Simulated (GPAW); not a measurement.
## How GaAs absorbs and reflects light

Aim: the dielectric function of GaAs, and the optical constants that follow from it.

Program: GPAW 26.7.0. Level of theory: DFT, PBE, plane-wave PAW (GPAW data sets), scalar-relativistic, RPA, optical limit. Results are calculated unless marked as measured.

This is a report of a sequence of runs, with most program output left out.

**1. The structure**

Symmetry: F-43m, No. 216, cubic system. Conventional cell: a = 5.654 Å, b = 5.654 Å, c = 5.654 Å, α = 90.00°, β = 90.00°, γ = 90.00°. Nearest to As lie 4 Ga at 2.45 Å. Ga has 4 As at 2.45 Å nearest. Farther neighbours are not listed.

Structure file:

```
As Ga
1.0
     0.00000    2.82685    2.82685
     2.82685    0.00000    2.82685
     2.82685    2.82685    0.00000
As Ga
1 1
Direct
  0.75000 0.75000 0.75000
  0.00000 0.00000 0.00000
```

**2. Ground state**

First the ground state: is it a metal or has it a gap?

This step: DFT, PBE, plane-wave PAW (GPAW data sets), scalar-relativistic, ground state (GPAW 26.7.0).

Input file gs.py:

```python
from ase import Atoms
from ase.dft.bandgap import bandgap
from gpaw import GPAW, PW, FermiDirac

atoms = Atoms(['As', 'Ga'],
              cell=[[0.000000000000, 2.826850000000, 2.826850000000],
                    [2.826850000000, 0.000000000000, 2.826850000000],
                    [2.826850000000, 2.826850000000, 0.000000000000]],
              scaled_positions=[[0.750000000000, 0.750000000000, 0.750000000000],
                                [0.000000000000, 0.000000000000, 0.000000000000]],
              pbc=[True, True, True])
atoms.calc = GPAW(mode=PW(500), xc='PBE', kpts={'size': (7, 7, 7), 'gamma': True},
                  occupations=FermiDirac(0.05), maxiter=150, txt='gs.txt')
print('energy (eV)', atoms.get_potential_energy())
print('Fermi level (eV)', atoms.calc.get_fermi_level())
print('valence electrons', atoms.calc.get_number_of_electrons())
print('gap (eV)', bandgap(atoms.calc, output=None)[0])
print('direct gap (eV)', bandgap(atoms.calc, direct=True, output=None)[0])
atoms.calc.write('gs.gpw')
```

Run with:

```sh
$ OMP_NUM_THREADS=1 python gs.py
```

Elapsed: 3.9 s, on 1 thread of Arm Neoverse V2, shared host; peak memory 0.13 GiB.

This step gave:

* energy: -8.223 eV
* Fermi energy: 5.245 eV
* gap on the k-mesh: 0.5859 eV
* direct gap on the mesh: 0.5859 eV
* electrons: 8

There is a gap, 0.59 eV on this mesh (points off the mesh can give less), so no carriers' term is needed.

**3. Bands for the response**

At the fixed density, many empty bands are solved on the mesh of the response, since the spectrum sums over them.

This step: DFT, PBE, plane-wave PAW (GPAW data sets), scalar-relativistic, bands at fixed density (GPAW 26.7.0).

Input file nscf.py:

```python
from ase.dft.bandgap import bandgap
from gpaw import GPAW, FermiDirac

calc = GPAW('gs.gpw').fixed_density(kpts={'size': (11, 11, 11), 'gamma': True}, nbands=34, convergence={'bands': 28},
                                    occupations=FermiDirac(0.001), txt='nscf.txt')
print('gap (eV)', bandgap(calc, output=None)[0])
print('direct gap (eV)', bandgap(calc, direct=True, output=None)[0])
print('top band over the Fermi level (eV)', min(calc.get_eigenvalues(kpt=k)[27] for k in range(len(calc.get_ibz_k_points()))) - calc.get_fermi_level())
calc.write('full.gpw', mode='all')
```

Run with:

```sh
$ OMP_NUM_THREADS=1 python nscf.py
```

Elapsed: 33 s, on 1 thread; peak memory 0.18 GiB.

**4. Dielectric function, RPA**

Transitions between filled and empty bands, summed over the zone, give the optical response, so mesh, band count and broadening shape it.

The induced potential is part of this response.

This step: DFT, PBE, plane-wave PAW (GPAW data sets), scalar-relativistic, RPA, optical limit (GPAW 26.7.0).

Input file df.py:

```python
from gpaw.response.df import DielectricFunction

df = DielectricFunction('full.gpw', frequencies={'type': 'nonlinear', 'domega0': 0.03, 'omega2': 8},
                        ecut=60,
                        eta=0.15,
                        nbands=28,
                        txt='df.txt')
for direction in ['x']:
    df.get_dielectric_function(xc='RPA', direction=direction, filename=f'df_{direction}.csv')
```

Run with:

```sh
$ OMP_NUM_THREADS=1 python df.py
```

Elapsed: 4.7 s, on 1 thread; peak memory 0.27 GiB.

Read-outs, printed or worked out from the files:

```
electronic dielectric constant ε∞, mean over x, y and z (by symmetry where fewer were run) : 15.79
centre of weight of the strongest loss peak in the window                                  : 16.53 eV
```

Some rows of df_x.csv (energy; Re and Im without local fields; Re and Im with them):

```text
0.000000, 17.195117, -0.000000, 15.788507, -0.000000
0.555532, 16.406826, 7.483686, 14.992881, 7.395170
1.143969, 14.685448, 1.465994, 13.068658, 1.371018
1.768324, 16.523334, 4.833377, 14.586328, 4.434395
2.431988, 11.119204, 8.662076, 9.324700, 7.934575
3.138794, 10.768885, 12.292492, 9.082789, 10.655230
3.893091, 13.994923, 20.497692, 12.212105, 15.386248
4.699832, 2.048265, 13.305648, 2.036603, 10.287047
5.564682, -4.598851, 9.032181, -3.788809, 7.918861
6.494155, -4.206830, 5.725227, -3.136184, 5.182644
7.495775, -3.839280, 3.003600, -3.307944, 3.108615
8.578281, -2.212304, 2.120908, -1.817670, 1.883318
9.751884, -2.185816, 1.318804, -1.875768, 1.585123
11.028587, -1.481499, 0.924298, -1.201030, 1.107479
12.422601, -0.849954, 0.591196, -0.703298, 0.662630
13.950874, -0.441908, 0.446573, -0.268411, 0.455451
15.633783, -0.153266, 0.320494, 0.032675, 0.351854
17.496047, 0.082874, 0.184382, 0.188576, 0.270566
19.567954, 0.269938, 0.123231, 0.323621, 0.192589
```

The Im ε, E ∥ x has structure finer than the step of the table below, so its rows give means over 0.5 eV, whole bins alone (the curve runs from 0 to 21.9 eV). Peaks (eV: height): 0.59: 7.72, 2.17: 15.5, 4.20: 23.8, 5.03: 16.9.

Sum at mesh points, not converged in k; values under the direct gap are tails of Lorentzian lines. The Im ε, E ∥ x by photon energy; means over each step:

| photon energy (eV) | Im ε, E ∥ x |
| --- | --- |
| 0.5 | 4.60 |
| 1.0 | 1.82 |
| 1.5 | 3.81 |
| 2.0 | 9.18 |
| 2.5 | 9.26 |
| 3.0 | 10.2 |
| 3.5 | 9.85 |
| 4.0 | 18.7 |
| 4.5 | 12.7 |
| 5.0 | 14.6 |
| 5.5 | 8.77 |
| 6.0 | 6.35 |
| 6.5 | 5.13 |
| 7.0 | 4.94 |
| 7.5 | 3.01 |
| 8.0 | 2.56 |
| 8.5 | 2.03 |
| 9.0 | 1.99 |
| 9.5 | 1.94 |
| 10.0 | 1.36 |
| 10.5 | 1.20 |
| 11.0 | 1.12 |
| 11.5 | 0.887 |
| 12.0 | 0.731 |
| 12.5 | 0.623 |
| 13.0 | 0.527 |
| 13.5 | 0.464 |
| 14.0 | 0.448 |
| 14.5 | 0.399 |
| 15.0 | 0.357 |
| 15.5 | 0.337 |
| 16.0 | 0.366 |
| 16.5 | 0.283 |
| 17.0 | 0.279 |
| 17.5 | 0.268 |
| 18.0 | 0.262 |
| 18.5 | 0.240 |
| 19.0 | 0.177 |
| 19.5 | 0.185 |
| 20.0 | 0.167 |
| 20.5 | 0.151 |
| 21.0 | 0.150 |
| 21.5 | 0.135 |

The reflectivity at normal incidence, E ∥ x has structure finer than the step of the table below, so its rows give means over 0.5 eV, whole bins alone (the curve runs from 0 to 21.9 eV). Peaks (eV: height): 2.17: 44.6, 4.33: 58.3, 5.27: 59.6, 5.92: 58.1, 7.27: 59.1, 9.82: 53.1, 12.02: 49.9.

Sum at mesh points, not converged in k. Table of reflectivity at normal incidence, E ∥ x by photon energy; means over each step:

photon energy (eV), reflectivity at normal incidence, E ∥ x (%) and a bar:
```
      0.5       36.0 ##################
      1.0       30.7 ###############
      1.5       35.8 ##################
      2.0       40.7 #####################
      2.5       36.0 ##################
      3.0       37.2 ###################
      3.5       36.8 ###################
      4.0       48.2 #########################
      4.5       48.7 #########################
      5.0       50.9 ###########################
      5.5       54.4 #############################
      6.0       55.3 #############################
      6.5       48.5 #########################
      7.0       51.7 ###########################
      7.5       56.8 ##############################
      8.0       51.0 ###########################
      8.5       50.0 ##########################
      9.0       45.5 ########################
      9.5       45.9 ########################
     10.0       50.6 ##########################
     10.5       46.2 ########################
     11.0       47.3 #########################
     11.5       47.7 #########################
     12.0       48.7 #########################
     12.5       47.4 #########################
     13.0       44.5 #######################
     13.5       42.1 ######################
     14.0       37.0 ###################
     14.5       34.0 #################
     15.0       31.5 ################
     15.5       24.6 ############
     16.0       22.1 ##########
     16.5       21.2 ##########
     17.0       17.0 #######
     17.5       13.6 #####
     18.0       12.1 #####
     18.5       12.1 ####
     19.0       10.1 ###
     19.5        7.5 ##
     20.0        6.8 #
     20.5        5.6 #
     21.0        4.8 
     21.5        4.2
```

The Im ε, E ∥ x has structure finer than the step of the table below, so its rows give means over 0.5 eV, whole bins alone (the curve runs from 0 to 21.9 eV). Peaks (eV: height): without local fields 0.59: 7.80, 2.17: 16.9, 4.11: 28.4, 4.93: 19.2; with local fields 0.59: 7.72, 2.17: 15.5, 4.20: 23.8, 5.03: 16.9.

Sum at mesh points, not converged in k; values under the direct gap are tails of Lorentzian lines. Im ε, E ∥ x against photon energy; means over each step:

| photon energy (eV) | without local fields | with local fields |
| --- | --- | --- |
| 0.5 | 4.66 | 4.60 |
| 1.0 | 1.90 | 1.82 |
| 1.5 | 4.11 | 3.81 |
| 2.0 | 10.1 | 9.18 |
| 2.5 | 10.2 | 9.26 |
| 3.0 | 11.7 | 10.2 |
| 3.5 | 12.0 | 9.85 |
| 4.0 | 23.6 | 18.7 |
| 4.5 | 14.4 | 12.7 |
| 5.0 | 16.4 | 14.6 |
| 5.5 | 9.39 | 8.77 |
| 6.0 | 6.69 | 6.35 |
| 6.5 | 5.72 | 5.13 |
| 7.0 | 4.81 | 4.94 |
| 7.5 | 2.90 | 3.01 |
| 8.0 | 2.66 | 2.56 |
| 8.5 | 2.18 | 2.03 |
| 9.0 | 2.03 | 1.99 |
| 9.5 | 1.77 | 1.94 |
| 10.0 | 1.23 | 1.36 |
| 10.5 | 1.14 | 1.20 |
| 11.0 | 0.954 | 1.12 |
| 11.5 | 0.757 | 0.887 |
| 12.0 | 0.624 | 0.731 |
| 12.5 | 0.552 | 0.623 |
| 13.0 | 0.502 | 0.527 |
| 13.5 | 0.438 | 0.464 |
| 14.0 | 0.417 | 0.448 |
| 14.5 | 0.344 | 0.399 |
| 15.0 | 0.314 | 0.357 |
| 15.5 | 0.315 | 0.337 |
| 16.0 | 0.277 | 0.366 |
| 16.5 | 0.222 | 0.283 |
| 17.0 | 0.194 | 0.279 |
| 17.5 | 0.182 | 0.268 |
| 18.0 | 0.171 | 0.262 |
| 18.5 | 0.139 | 0.240 |
| 19.0 | 0.112 | 0.177 |
| 19.5 | 0.124 | 0.185 |
| 20.0 | 0.110 | 0.167 |
| 20.5 | 0.105 | 0.151 |
| 21.0 | 0.101 | 0.150 |
| 21.5 | 0.0858 | 0.135 |

Sum at mesh points, not converged in k; values under the direct gap are tails of Lorentzian lines. Loss function −Im 1/ε at q → 0, E ∥ x against energy loss; read off at these points:

| energy loss (eV) | loss function −Im 1/ε at q → 0, E ∥ x |
| --- | --- |
| 0.00 | 0 |
| 0.50 | 0.0186 |
| 1.00 | 0.0101 |
| 1.50 | 0.0151 |
| 2.00 | 0.0197 |
| 2.50 | 0.0466 |
| 3.00 | 0.0504 |
| 3.50 | 0.0498 |
| 4.00 | 0.0391 |
| 4.50 | 0.0913 |
| 5.00 | 0.0596 |
| 5.50 | 0.0962 |
| 6.00 | 0.101 |
| 6.50 | 0.142 |
| 7.00 | 0.133 |
| 7.50 | 0.151 |
| 8.00 | 0.212 |
| 8.50 | 0.244 |
| 9.00 | 0.280 |
| 9.50 | 0.290 |
| 10.00 | 0.326 |
| 10.50 | 0.440 |
| 11.00 | 0.415 |
| 11.50 | 0.515 |
| 12.00 | 0.560 |
| 12.50 | 0.708 |
| 13.00 | 1.02 |
| 13.50 | 1.29 |
| 14.00 | 1.62 |
| 14.50 | 2.14 |
| 15.00 | 2.62 |
| 15.44 | 3.14 |
| 15.50 | 3.09 |
| 16.00 | 2.63 |
| 16.44 | 3.58 |
| 16.50 | 3.46 |
| 17.00 | 3.05 |
| 17.50 | 2.49 |
| 18.00 | 2.27 |
| 18.50 | 2.32 |
| 19.00 | 1.79 |
| 19.50 | 1.34 |
| 20.00 | 1.13 |
| 20.50 | 0.885 |
| 21.00 | 0.775 |
| 21.50 | 0.639 |

From ε follow the optical constants at some laser and lamp lines:

| wavelength (nm) | n | k | R (%) | 1/α |
| --- | --- | --- | --- | --- |
| 1550 | 3.23 | 0.446 | 28.6 | 277 nm |
| 800 | 4.01 | 0.630 | 37.1 | 101 nm |
| 405 | 3.45 | 1.518 | 37.6 | 21 nm |
| 365 | 3.21 | 1.392 | 34.7 | 21 nm |
| 308 | 4.08 | 2.436 | 48.6 | 10 nm |
| 248 | 2.86 | 2.929 | 51.3 | 6.7 nm |
| 193 | 1.23 | 2.153 | 48.8 | 7.1 nm |

Below the direct gap, k and the depth come from the tails of the Lorentzian lines, not from transitions.

Rows near the edge hang on the gap, which this functional as a rule makes too small, and phonon-assisted absorption is left out.

**5. Summary of results**

```yaml
electronic_dielectric_constant_eps_infinity_mean_over_x_y_and_z_by_symmetry_where_fewer_were_run_rpa: 15.8
centre_of_weight_of_the_strongest_loss_peak_in_the_window_first_axis: 16.5 eV
```

In words: At this level (PBE, RPA) GaAs has ε∞ = 15.8 and n = 3.23 at 1550 nm. On the mesh the gap is 0.59 eV and the least direct gap 0.59 eV. Local fields change the static value along x from 17.20 to 15.79 (-8 %). Excitons and phonon-assisted transitions are missing; PBE gaps are as a rule too small, which pulls the onset down and ε∞ up. The sum runs over mesh points 0.17 Å⁻¹ apart with no interpolation, so peaks are partly noise of the mesh; over so small a direct gap single mesh points weigh heavily, so ε∞, n and their changes from run to run can be far off. Besides steps told in other documents, this task had 1 run with a known fault of program or setting; those not told in a step above aren't shown.

[Machine, clock and banner lines and Python warnings are left out of the logs.]

[Logs are printed without paths, hosts, clocks, repeated set-up lines and the standing remarks that a program may print on its own settings, such as how far it seeks lower states.]

[Hosts, paths, dates, database ids (printed as entryN), source tags and the programs' standing remarks are cut or masked in the printed files.]
